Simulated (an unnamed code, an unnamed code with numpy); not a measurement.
## HBr: pressure against V/V0, fitted and tested on a withheld row

The database entry behind the starting cell is an old determination (1933), so it need not match the best structure at ambient conditions.

System: HBr, 1 H and 1 Br in the cell, space group Fmmm. Cell as run: a = 6.134, b = 4.656, c = 4.647 Å, angles 82.5, 48.8, 48.7°, 2 atoms. From the study “HBr: band edges against volume”.

Method: DFT PBE, scalar-relativistic, plane waves, PAW (unnamed code). Settings shared by all rows: cutoff 420 eV, 10×10×10 k-mesh. Semilocal functionals usually give gaps that are too small, and light masses that are too light along with them. Spin–orbit coupling is left out, which can shift and split bands of the heavier elements.

Computed values, one withheld:

```
V/V0  pressure (GPa)
0.85            0.25
 0.9            0.14
0.94            0.07
0.97            0.04
1.03           -0.01
1.06               ?
```

Q: What pressure should the row at V/V0 = 1.06 hold? Fit a suitable law to the other rows.

**Law.** The bulk modulus is B = −dP/d ln V, and it changes with volume, so the pressure is fitted as a parabola in u = ln(V/0.97). In symbols, P = c0 + c1 u + c2 u², with pressure in GPa.

**Fit.** Least squares on 5 rows gives c0 = 0.036821, c1 = -1.0339 and c2 = 4.3954.

```
V/V0          u  computed     fit  computed − fit
0.85   -0.13206      0.25   0.250           0.000
 0.9  -0.074901      0.14   0.139           0.001
0.94  -0.031416      0.07   0.074          -0.004
0.97          0      0.04   0.037           0.003
1.03   0.060018     -0.01  -0.009          -0.001
```

At V = 0.97, where u = 0, the slope gives B = −dP/d ln V = 1.03 GPa. The fit crosses zero pressure at u = 0.0438, V = 1.013.

**Prediction.** At V/V0 = 1.06, u = 0.088728, so the law predicts -0.020 GPa. The computed value is -0.03 GPa, 0.010 below the prediction. The row lies beyond the fitted rows, so this is an extrapolation. The miss is 4.3 times the rms residual of the fit, 0.002.

Measured cost of this study's runs, whether or not they are used above (unnamed code, PBE, HBr, 2 atoms, cutoff 420 eV), all on 4 threads of Arm Neoverse V2, shared host:

| run | k-mesh | dense mesh | runs | wall time |
| --- | --- | --- | --- | --- |
| SCF | 6×6×6 | – | 1 | 0.35 s |
| cell relaxation | 12×12×12 | – | 1 | 46 s |
| cell relaxation | 10×10×10 | – | 8 | 2.9 to 8.5 s each |
| SCF, dense-mesh levels and bands, from a saved state | 10×10×10 | 12×12×12 | 6 | 2.8 to 3.1 s each |
| SCF and states at listed k-points, from a saved state | 10×10×10 | – | 18 | 1.6 to 2.5 s each |

[Launcher and loader lines and one remark on files are left out of these logs.]

[Logs are printed without paths, hosts, clocks, repeated set-up lines and the standing remarks that a program may print on its own settings, such as how far it seeks lower states.]

[Hosts, paths, dates, database ids (printed as entryN), source tags and the programs' standing remarks are cut or masked in the printed files.]
